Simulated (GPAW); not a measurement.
# NaCuO2 (C2/m): G0W0 with GPAW, start to end

Aim: the G0W0 gap of NaCuO2 (C2/m) on LDA, step by step.

Main program and level: GPAW 26.7.0; LDA and many-body steps on it, plane waves.

**1. Set-up**

Symmetry: C2/m, No. 12, monoclinic system. The conventional cell has a = 6.354 Å, b = 2.748 Å, c = 6.104 Å, α = 90.00°, β = 120.76°, γ = 90.00°. Nearest to Na lie 6 O at 2.31 to 2.39 Å. Nearest to Cu lie 4 O at 1.85 Å. Nearest to O lie 2 Cu at 1.85 Å and 3 Na at 2.31 to 2.39 Å. Farther neighbours and most contacts between anions are not listed.

The cell and positions come from the Crystallography Open Database and are kept as given unless a step says otherwise.

**2. Ground state**

This step: GPAW 26.7.0; DFT, LDA, plane waves, PAW.

The ground-state density comes first.

run.py

```python
import json
import numpy as np
from gpaw.mpi import world
from ase import Atoms
from gpaw import GPAW, PW, FermiDirac

atoms = Atoms(['Na', 'Cu', 'O', 'O'],
    cell=[[3.1770268408, -1.3740000000, 0.0000000000],
      [3.1770268408, 1.3740000000, 0.0000000000],
      [-3.1215883552, 0.0000000000, 5.2458234995]],
    scaled_positions=[[0.5000000000, 0.5000000000, 0.5000000000],
      [0.0000000000, 0.0000000000, 0.0000000000],
      [0.6550000000, 0.6550000000, 0.2300000000],
      [0.3450000000, 0.3450000000, 0.7700000000]],
    pbc=(True, True, True))
calc = GPAW(mode=PW(600),
    xc='LDA',
    kpts={'size': (10, 10, 4), 'gamma': True},
    occupations=FermiDirac(0.001),
    nbands=-8,
    convergence={'density': 1e-6, 'bands': -3},
    maxiter=100,
    txt='gs.txt')
atoms.calc = calc
res = {'energy': atoms.get_potential_energy()}
kpts = calc.get_ibz_k_points()
res['kpts'] = kpts
res['eigenvalues'] = [calc.get_eigenvalues(kpt=k) for k in range(len(kpts))]
res['n_electrons'] = calc.get_number_of_electrons()
calc.write('gs.gpw')

if world.rank == 0:
    with open('result.json', 'w') as f:
        json.dump(res, f, default=lambda x: x.tolist())
```

Launch:

```console
mpirun -n 4 gpaw python run.py
```

Output:

```text
__  _  _
 | _ |_)|_||  |
 |__||  | ||/\| - 26.7.0

Input parameters:
  mode=PW(ecut=600.0),
  convergence={'density': 1e-06, 'bands': -3},
  kpts=MonkhorstPack(size=(10, 10, 4), gamma=True),
  maxiter=100,
  nbands=-8,
  occupations=Occupations(name='fermi-dirac', width=0.001, fixmagmom=False),
  xc=XC(name='LDA')
  [... matrices ...]
Diagonalizing LCAO Hamiltonian
Converting LCAO to pw mode

       O

            Na

                O

       Cu

Atoms  # Å, Bohr magnetons
|   | symbol |         x |         y |        z |    initial magnetic moments |
| 0 |     Na |  1.616233 |  0.000000 | 2.622912 | ( 0.0000,  0.0000,  0.0000) |
| 1 |     Cu |  0.000000 |  0.000000 | 0.000000 | ( 0.0000,  0.0000,  0.0000) |
| 2 |      O |  3.443940 | -0.000000 | 1.206539 | ( 0.0000,  0.0000,  0.0000) |
| 3 |      O | -0.211475 | -0.000000 | 4.039284 | ( 0.0000,  0.0000,  0.0000) |

Unit cell  # Å
| periodic |         x |         y |        z |  lengths |     angles |
|      yes |  3.177027 | -1.374000 | 0.000000 | 3.461412 | 117.992643 |
|      yes |  3.177027 |  1.374000 | 0.000000 | 3.461412 | 117.992643 |
|      yes | -3.121588 |  0.000000 | 5.245823 | 6.104341 |  46.775017 |

Number of symmetries: 4
Symmetry operations  # r_c * U_cc + t_c -> r_c
|   | kind |            matrix            |
| 0 |  E   |  1, 0, 0,  0, 1, 0,  0, 0, 1 |
| 1 |  σ   |  0, 1, 0,  1, 0, 0,  0, 0, 1 |
| 2 |  C2  |  0,-1, 0, -1, 0, 0,  0, 0,-1 |
| 3 |  i   | -1, 0, 0,  0,-1, 0,  0, 0,-1 |

BZ-sampling:
  Number of BZ points: 400
  Number of IBZ points: 117

  Monkhorst-Pack size: [10, 10, 4]
  Monkhorst-Pack shift: [0.05, 0.05, 0.125]

K-points  # in reciprocal-cell coordinates
|     |                                coordinates |     weight |
|   0 | (  0.00000000,   0.00000000,   0.00000000) | 0.00250000 |
|   1 | (  0.00000000,   0.00000000,   0.25000000) | 0.00500000 |
|   2 | (  0.00000000,   0.00000000,   0.50000000) | 0.00250000 |
|   3 | (  0.10000000,  -0.10000000,   0.00000000) | 0.00500000 |
|   4 | (  0.10000000,  -0.10000000,   0.25000000) | 0.01000000 |
|   5 | (  0.10000000,  -0.10000000,   0.50000000) | 0.00500000 |
|   6 | (  0.10000000,   0.00000000,  -0.25000000) | 0.01000000 |
|   7 | (  0.10000000,   0.00000000,   0.00000000) | 0.01000000 |
|   8 | (  0.10000000,   0.00000000,   0.25000000) | 0.01000000 |
|   9 | (  0.10000000,   0.00000000,   0.50000000) | 0.01000000 |
| ... |                                            |            |
| 116 | (  0.50000000,   0.50000000,   0.50000000) | 0.00250000 |

Plane wave coefficients: 1546
Cutoff: 600.0 eV

Spin-components: 1 (collinear spins)
Bands:           23
Projectors:      21
Spin-degeneracy: 2
Datatype:        complex128

  Storage: CPU
  Wave functions: 66_177_072 bytes (16_544_268 per core)
  Projectors: 83_440_656 bytes (20_860_164 per core)
  [... matrices ...]
Parallelization:
  kpt:    4
  domain: 1
  band:   1

Density:
  Valence electrons: 30.0
  Components: 1
  Grid points: [20 20 35]
  Charge: 0.0  # |e|

Potential:
  Grid points: [20 20 35]

species:
  Na:
    name:    Sodium
    Z:       11.0
    valence: 7
    core:    4
    charge:  0.0  # [|e|]
    compensation charges:
      type: gauss
      rc: 0.37  # [Å]
      lmax: 2
    cutoffs:
      filter: 2.17  # [Å]
      core: 2.59  # [Å]
    projectors
    | kind |    occ | energy [eV] | rcut [Å] |
    |   3s |  1.000 |      -2.819 |    1.201 |
    |   2p |  6.000 |     -28.826 |    1.217 |
    |   3p |  0.000 |      -0.774 |    1.217 |
    |    s |        |      24.392 |    1.201 |
    |    d |        |       0.000 |    1.238 |

    Using partial waves for Na as LCAO basis

  Cu:
    name:    Copper
    Z:       29.0
    valence: 11
    core:    18
    charge:  0.0  # [|e|]
    compensation charges:
      type: gauss
      rc: 0.33  # [Å]
      lmax: 2
    cutoffs:
      filter: 2.06  # [Å]
      core: 2.43  # [Å]
    projectors
    | kind |    occ | energy [eV] | rcut [Å] |
    |   4s |  1.000 |      -4.857 |    1.164 |
    |   4p |  0.000 |      -0.783 |    1.164 |
    |   3d | 10.000 |      -5.324 |    1.058 |
    |    s |        |      22.354 |    1.164 |
    |    p |        |      26.429 |    1.164 |
    |    d |        |      21.887 |    1.058 |

    Using partial waves for Cu as LCAO basis

  O:
    name:    Oxygen
    Z:       8.0
    valence: 6
    core:    2
    charge:  0.0  # [|e|]
    compensation charges:
      type: gauss
      rc: 0.21  # [Å]
      lmax: 2
    cutoffs:
      filter: 1.17  # [Å]
      core: 0.83  # [Å]
    projectors
    | kind |    occ | energy [eV] | rcut [Å] |
    |   2s |  2.000 |     -23.752 |    0.688 |
    |   2p |  4.000 |      -9.195 |    0.598 |
    |    s |        |       3.459 |    0.688 |
    |    p |        |      18.016 |    0.598 |
    |    d |        |       0.000 |    0.619 |

    Using partial waves for O as LCAO basis

Reference energy: -53405.621728  # eV

eigensolver:
  PPCG
  Converge bands: -3
  niter=2

density mixing:
  MSR1-Mixer
  Pratt-step length: 0.05
  Maximum mixing coefficient: 0.75
  Old densities: 10
  SVD Regularization: 0.005
  Good broyden scale: 1.0
  Trust region scale: 1.0
  Backstep threshold: 4.0
  History deletion threshold: 6.0
  Fourier metric: weight=20.0, sigma=0.015

occupation numbers:
  Fermi-Dirac:
    width: 0.0010  # eV

poisson solver:
  ecut: 4800.0  # eV

xc functional:
  name: None

Initialization done in: 2.237 s

convergence criteria:
- Maximum integral of absolute [dens]ity change: 1e-06 electrons / valence electron
- Maximum [total energy] change in last 3 cyles: 0.0005 eV / valence electron
- Maximum integral of absolute [eigenst]ate change: 4e-08 eV^2 / valence electron
maximum number of iterations: 100

SCF iterations
|iter     |     time |      energy | eigst |  dens |
|iter:   1|  |  -29.994534 | +0.81 |       |
|iter:   2|  |  -26.120955 | -0.84 | -0.83 |
|iter:   3|  |  -22.054497 | -0.34 | -0.93 |
|iter:   4|  |  -21.886999 | -1.95 | -1.44 |
|iter:   5|  |  -21.794780 | -2.41 | -1.58 |
|iter:   6|  |  -21.787695 | -3.18 | -2.28 |
|iter:   7|  |  -21.787329c| -4.44 | -2.79 |
|iter:   8|  |  -21.787284c| -5.44 | -3.30 |
|iter:   9|  |  -21.787282c| -6.50 | -3.92 |
|iter:  10|  |  -21.787282c| -7.98c| -4.71 |
|iter:  11|  |  -21.787282c| -8.39c| -5.30 |
|iter:  12|  |  -21.787282c| -9.03c| -5.89 |
|iter:  13|  |  -21.787282c| -9.74c| -6.36c|

Converged in 13 steps
SCF loop duration: 20.539 s (1.580 s/step)
Energy contributions relative to reference atoms: (reference = -53405.621728)
  [... matrices ...]
Energy contributions:
  Kinetic:          -2.037386
  Coulomb:          -1.809113
  Zero:              0.320371
  External:          0.000000
  Xc:              -18.261154
  Entropy:           0.000000
  Spinorbit:         0.000000
  ----------------------------
  Free energy:     -21.787282
  Extrapolated:    -21.787282

dipole moment: (-7.221211, 0.000000, -11.718980)  # |e|*Ang

Fermi level: 2.726
Eigenvalues  # (at kpt = [0.000, 0.000, 0.000])
| band index |      eig [eV] | occ [0-2] |
|          0 |       -18.964 |     2.000 |
|        ... |               |           |
|          7 |        -1.024 |     2.000 |
|          8 |        -0.259 |     2.000 |
|          9 |         0.107 |     2.000 |
|         10 |         0.469 |     2.000 |
|         11 |         0.753 |     2.000 |
|         12 |         1.047 |     2.000 |
|         13 |         1.392 |     2.000 |
|         14 |         2.380 |     2.000 |
|         15 |         4.135 |     0.000 |
|         16 |         6.354 |     0.000 |
|         17 |        10.490 |     0.000 |
|         18 |        12.186 |     0.000 |
|         19 |        16.414 |     0.000 |
|         20 |        16.501 |     0.000 |
|         21 |        19.413 |     0.000 |
|         22 |        20.308 |     0.000 |

Gap: 0.367 eV
Transition (v -> c):
  (s=0, k=2, n=14, [0.00, 0.00, 0.50]) -> (s=0, k=20, n=15, [0.20, -0.10, 0.50])
Direct/indirect transitions are different
Direct gap: 0.802 eV
Transition at: (s=0, k=20, n=14, [0.20, -0.10, 0.50])
# Writing to gs.gpw (mode='')
  [... matrices ...]
```

The job ended after 25 s (4 MPI ranks of Arm Neoverse V1, shared host; peak memory 0.77 GiB).

This step gave:

```
total energy               : -21.79 eV
gap                        : 0.3667 eV
k of the valence top       : 0, 0, 0.5
k of the conduction bottom : 0.2, -0.1, 0.5
least direct gap           : 0.8023 eV
```

The gap is indirect, with the least direct gap 0.44 eV higher.

**3. Bands along the symmetry lines**

The cheap functional maps the bands first; the places of the edges decide which points the dearer methods must see.

run.py

```python
import json
import numpy as np
from gpaw.mpi import world
from gpaw import GPAW

path = [[0.000000, 0.000000, 0.000000],
    [-0.039165, 0.039165, 0.000000],
    [-0.078329, 0.078329, 0.000000],
    [-0.117494, 0.117494, 0.000000],
    [-0.156659, 0.156659, 0.000000],
    [-0.195823, 0.195823, 0.000000],
    [-0.234988, 0.234988, 0.000000],
    [-0.274153, 0.274153, 0.000000],
    [-0.313317, 0.313317, 0.000000],
    [-0.686683, -0.313317, 0.000000],
    [-0.663347, -0.336653, 0.000000],
    [-0.640012, -0.359988, 0.000000],
    [-0.616677, -0.383323, 0.000000],
    [-0.593341, -0.406659, 0.000000],
    [-0.570006, -0.429994, 0.000000],
    [-0.546671, -0.453329, 0.000000],
    [-0.523335, -0.476665, 0.000000],
    [-0.500000, -0.500000, 0.000000],
    [-0.437500, -0.437500, 0.000000],
    [-0.375000, -0.375000, 0.000000],
    [-0.312500, -0.312500, 0.000000],
    [-0.250000, -0.250000, 0.000000],
    [-0.187500, -0.187500, 0.000000],
    [-0.125000, -0.125000, 0.000000],
    [-0.062500, -0.062500, 0.000000],
    [0.000000, 0.000000, 0.000000],
    [-0.062500, -0.062500, 0.062500],
    [-0.125000, -0.125000, 0.125000],
    [-0.187500, -0.187500, 0.187500],
    [-0.250000, -0.250000, 0.250000],
    [-0.312500, -0.312500, 0.312500],
    [-0.375000, -0.375000, 0.375000],
    [-0.437500, -0.437500, 0.437500],
    [-0.500000, -0.500000, 0.500000],
    [-0.527548, -0.472452, 0.500000],
    [-0.555096, -0.444904, 0.500000],
    [-0.582645, -0.417355, 0.500000],
    [-0.610193, -0.389807, 0.500000],
    [-0.637741, -0.362259, 0.500000],
    [-0.665289, -0.334711, 0.500000],
    [-0.692838, -0.307162, 0.500000],
    [-0.720386, -0.279614, 0.500000],
    [-0.279614, 0.279614, 0.500000],
    [-0.244662, 0.244662, 0.500000],
    [-0.209711, 0.209711, 0.500000],
    [-0.174759, 0.174759, 0.500000],
    [-0.139807, 0.139807, 0.500000],
    [-0.104855, 0.104855, 0.500000],
    [-0.069904, 0.069904, 0.500000],
    [-0.034952, 0.034952, 0.500000],
    [0.000000, 0.000000, 0.500000],
    [0.000000, 0.000000, 0.437500],
    [0.000000, 0.000000, 0.375000],
    [0.000000, 0.000000, 0.312500],
    [0.000000, 0.000000, 0.250000],
    [0.000000, 0.000000, 0.187500],
    [0.000000, 0.000000, 0.125000],
    [0.000000, 0.000000, 0.062500],
    [0.000000, 0.000000, 0.000000],
    [-0.500000, 0.000000, 0.500000],
    [-0.437500, 0.000000, 0.437500],
    [-0.375000, 0.000000, 0.375000],
    [-0.312500, 0.000000, 0.312500],
    [-0.250000, 0.000000, 0.250000],
    [-0.187500, 0.000000, 0.187500],
    [-0.125000, 0.000000, 0.125000],
    [-0.062500, 0.000000, 0.062500],
    [0.000000, 0.000000, 0.000000],
    [-0.062500, 0.000000, 0.000000],
    [-0.125000, 0.000000, 0.000000],
    [-0.187500, 0.000000, 0.000000],
    [-0.250000, 0.000000, 0.000000],
    [-0.312500, 0.000000, 0.000000],
    [-0.375000, 0.000000, 0.000000],
    [-0.437500, 0.000000, 0.000000],
    [-0.500000, 0.000000, -0.000000]]
calc = GPAW('gs.gpw').fixed_density(kpts=path,
    symmetry='off',
    nbands=25,
    convergence={'bands': 21},
    txt='bands.txt')
res = {}
kpts = calc.get_ibz_k_points()
res['kpts'] = kpts
res['eigenvalues'] = [calc.get_eigenvalues(kpt=k) for k in range(len(kpts))]
res['n_electrons'] = calc.get_number_of_electrons()

if world.rank == 0:
    with open('result.json', 'w') as f:
        json.dump(res, f, default=lambda x: x.tolist())
```

Launch:

```console
mpirun -n 4 gpaw python run.py
```

Output:

```text
Diagonalizing LCAO Hamiltonian
Converting LCAO to pw mode
convergence criteria:
- Maximum integral of absolute [eigenst]ate change: 4e-08 eV^2 / valence electron
maximum number of iterations: 100

SCF iterations
|iter     |     time |      energy | eigst |  dens |
|iter:   1|  |             | +1.14 |       |
|iter:   2|  |             | -0.23 |       |
|iter:   3|  |             | -0.98 |       |
|iter:   4|  |             | -2.63 |       |
|iter:   5|  |             | -3.65 |       |
|iter:   6|  |             | -5.34 |       |
|iter:   7|  |             | -6.34 |       |
|iter:   8|  |             | -7.80c|       |
SCF steps: 8
  __  _  _
 | _ |_)|_||  |
 |__||  | ||/\| - 26.7.0

Input parameters:
  mode=PW(ecut=600.0),
  convergence={'bands': 21},
  gpts=array([20, 20, 35]),
  kpts=KPoints(kpts=array([[ 0.      ,  0.      ,  0.      ],
         [-0.039165,  0.039165,  0.      ],
         [-0.078329,  0.078329,  0.      ],
         [-0.117494,  0.117494,  0.      ],
[...]
[-0.5     , -0.5     ,  0.      ],
         [-0.4375  , -0.4375  ,  0.      ],
         [-0.375   , -0.375   ,  0.      ],
[...]
[ 0.      ,  0.      ,  0.      ],
[...]
[-0.069904,  0.069904,  0.5     ],
         [-0.034952,  0.034952,  0.5     ],
         [ 0.      ,  0.      ,  0.5     ],
         [ 0.      ,  0.      ,  0.4375  ],
[...]
[ 0.      ,  0.      ,  0.      ],
[...]
[ 0.      ,  0.      ,  0.      ],
[...]
[-0.375   ,  0.      ,  0.      ],
         [-0.4375  ,  0.      ,  0.      ],
         [-0.5     ,  0.      , -0.      ]])),
  maxiter=100,
  nbands=25,
  occupations=Occupations(name='fermi-dirac', width=0.001, fixmagmom=False),
  parallel={},
  symmetry=Symmetry(point_group=False, time_reversal=False),
  xc=XC(name='LDA')
  [... matrices ...]
timing:  # [seconds]
  Total: 0.029  # ━━━━━━━━━━━━━━━━━━━━━━━━━━━━━━━━━━━━━━━━━━━━━━━━━━━━━━━━━━━
```

The job ended after 13 s (4 MPI ranks; peak memory 0.8 GiB).

Numbers from this step:

```yaml
gap: 0.3055 eV
k_of_the_valence_top: 0, 0, 0.5
k_of_the_conduction_bottom: -0.1398, 0.1398, 0.5
least_direct_gap: 0.7585 eV
```

The gap is 0.305 eV, −0.061 eV from the run before at this level.

The electronic bands at the labelled points (eV, zero at the top of the highest filled band):

| point | band 12 | band 13 | band 14 | band 15 | band 16 | band 17 | band 18 | band 19 |
| --- | --- | --- | --- | --- | --- | --- | --- | --- |
| Γ | -1.69 | -1.39 | -1.05 | -0.06 | 1.69 | 3.91 | 8.05 | 9.74 |
| halfway | -2.17 | -1.75 | -0.69 | -0.29 | 1.11 | 6.47 | 9.38 | 9.58 |
| C | -1.91 | -1.58 | -0.99 | -0.66 | 0.78 | 7.28 | 9.71 | 10.23 |
| jump to C2 | -1.91 | -1.58 | -0.99 | -0.66 | 0.78 | 7.28 | 9.71 | 10.23 |
| halfway | -1.66 | -1.51 | -1.24 | -0.55 | 0.81 | 6.80 | 9.21 | 10.49 |
| Y2 | -1.94 | -1.60 | -1.21 | -0.38 | 1.75 | 6.56 | 8.93 | 9.69 |
| halfway | -1.87 | -1.51 | -1.10 | -0.28 | 1.73 | 5.61 | 7.87 | 10.77 |
| Γ | -1.69 | -1.39 | -1.05 | -0.06 | 1.69 | 3.91 | 8.05 | 9.74 |
| halfway | -1.51 | -1.46 | -1.07 | -0.30 | 1.68 | 5.30 | 8.50 | 9.46 |
| M2 | -1.54 | -1.22 | -1.20 | -0.41 | 1.67 | 6.55 | 8.22 | 8.87 |
| halfway | -1.54 | -1.48 | -1.43 | -0.58 | 1.01 | 6.87 | 9.52 | 9.52 |
| D | -2.29 | -1.71 | -0.96 | -0.43 | 1.17 | 7.43 | 9.23 | 10.69 |
| jump to D2 | -2.29 | -1.71 | -0.96 | -0.43 | 1.17 | 7.43 | 9.23 | 10.69 |
| halfway | -1.96 | -1.32 | -0.51 | -0.48 | 0.31 | 6.78 | 7.80 | 11.19 |
| A | -1.68 | -1.68 | -1.49 | 0.00 | 1.80 | 5.38 | 6.23 | 11.28 |
| halfway | -1.69 | -1.46 | -1.44 | -0.03 | 1.75 | 4.50 | 7.19 | 10.63 |
| Γ | -1.69 | -1.39 | -1.05 | -0.06 | 1.69 | 3.91 | 8.05 | 9.74 |
| jump to L2 | -2.46 | -1.64 | -1.17 | -0.08 | 1.13 | 6.77 | 9.12 | 11.07 |
| halfway | -1.82 | -1.60 | -0.64 | -0.51 | 0.98 | 5.94 | 9.12 | 9.87 |
| Γ | -1.69 | -1.39 | -1.05 | -0.06 | 1.69 | 3.91 | 8.05 | 9.74 |
| halfway | -1.86 | -1.52 | -0.65 | -0.53 | 0.93 | 6.03 | 8.72 | 10.42 |
| V2 | -2.46 | -1.62 | -1.22 | -0.07 | 1.09 | 7.01 | 9.33 | 9.88 |

**4. Empty states on the mesh, 4×4×2 mesh, 164 bands**

The sums over transitions need many empty states on a uniform mesh; this step solves for them.

run.py

```python
import json
import numpy as np
from gpaw.mpi import world
from gpaw import GPAW

calc = GPAW('gs.gpw').fixed_density(kpts={'size': (4, 4, 2), 'gamma': True},
    parallel={'domain': 1, 'band': 1},
    txt='nscf.txt')
calc.diagonalize_full_hamiltonian(nbands=164)
calc.write('full.gpw', mode='all')
res = {}
kpts = calc.get_ibz_k_points()
res['kpts'] = kpts
res['eigenvalues'] = [calc.get_eigenvalues(kpt=k) for k in range(len(kpts))]
res['n_electrons'] = calc.get_number_of_electrons()

if world.rank == 0:
    with open('result.json', 'w') as f:
        json.dump(res, f, default=lambda x: x.tolist())
```

Launch:

```console
mpirun -n 4 gpaw python run.py
```

Output:

```text
Diagonalizing LCAO Hamiltonian
Converting LCAO to pw mode
convergence criteria:
- Maximum integral of absolute [eigenst]ate change: 4e-08 eV^2 / valence electron
maximum number of iterations: 100

SCF iterations
|iter     |     time |      energy | eigst |  dens |
|iter:   1|  |             | +0.74 |       |
|iter:   2|  |             | -1.06 |       |
|iter:   3|  |             | -1.13 |       |
[...]
|iter:   7|  |             | -5.72 |       |
|iter:   8|  |             | -7.02 |       |
|iter:   9|  |             | -7.85c|       |
SCF steps: 9
  __  _  _
 | _ |_)|_||  |
 |__||  | ||/\| - 26.7.0

Input parameters:
  mode=PW(ecut=600.0),
  convergence={'density': 1e-06, 'bands': -3},
  gpts=array([20, 20, 35]),
  kpts=MonkhorstPack(size=(4, 4, 2), gamma=True),
  maxiter=100,
  nbands=23,
  occupations=Occupations(name='fermi-dirac', width=0.001, fixmagmom=False),
  parallel={'domain': 1, 'band': 1},
  xc=XC(name='LDA')
Matrix size: 1537x1537
# Writing to full.gpw (mode='all')
  [... matrices ...]

timing:  # [seconds]
  Total: 15.242  # ━━━━━━━━━━━━━━━━━━━━━━━━━━━━━━━━━━━━━━━━━━━━━━━━━━━━━━━━━━
```

It took 20 s on 4 MPI ranks; peak memory 1.4 GiB.

Numbers from this step:

- gap: 0.5186 eV
- k of the valence top: 0, 0, 0.5
- k of the conduction bottom: 0.25, 0, 0.5
- least direct gap: 0.9934 eV
- k points computed: 14
- lowest point of the top converged band, above the valence top: 116.0464 eV

On this mesh the gap is 0.519 eV. The earlier step found 0.367 eV, so this mesh misses an edge.

[end of part 1 of 2]

[Paths, hosts, dates, memory and timing lines, banners, echoed tables and standing remarks are left out of the program output.]

[Logs are printed without paths, hosts, clocks, repeated set-up lines and the standing remarks that a program may print on its own settings, such as how far it seeks lower states.]

[Runs of the session that timed out or met a known fault of the program may be left out.]

[Hosts, paths, dates, database ids (printed as entryN), source tags and the programs' standing remarks are cut or masked in the printed files.]
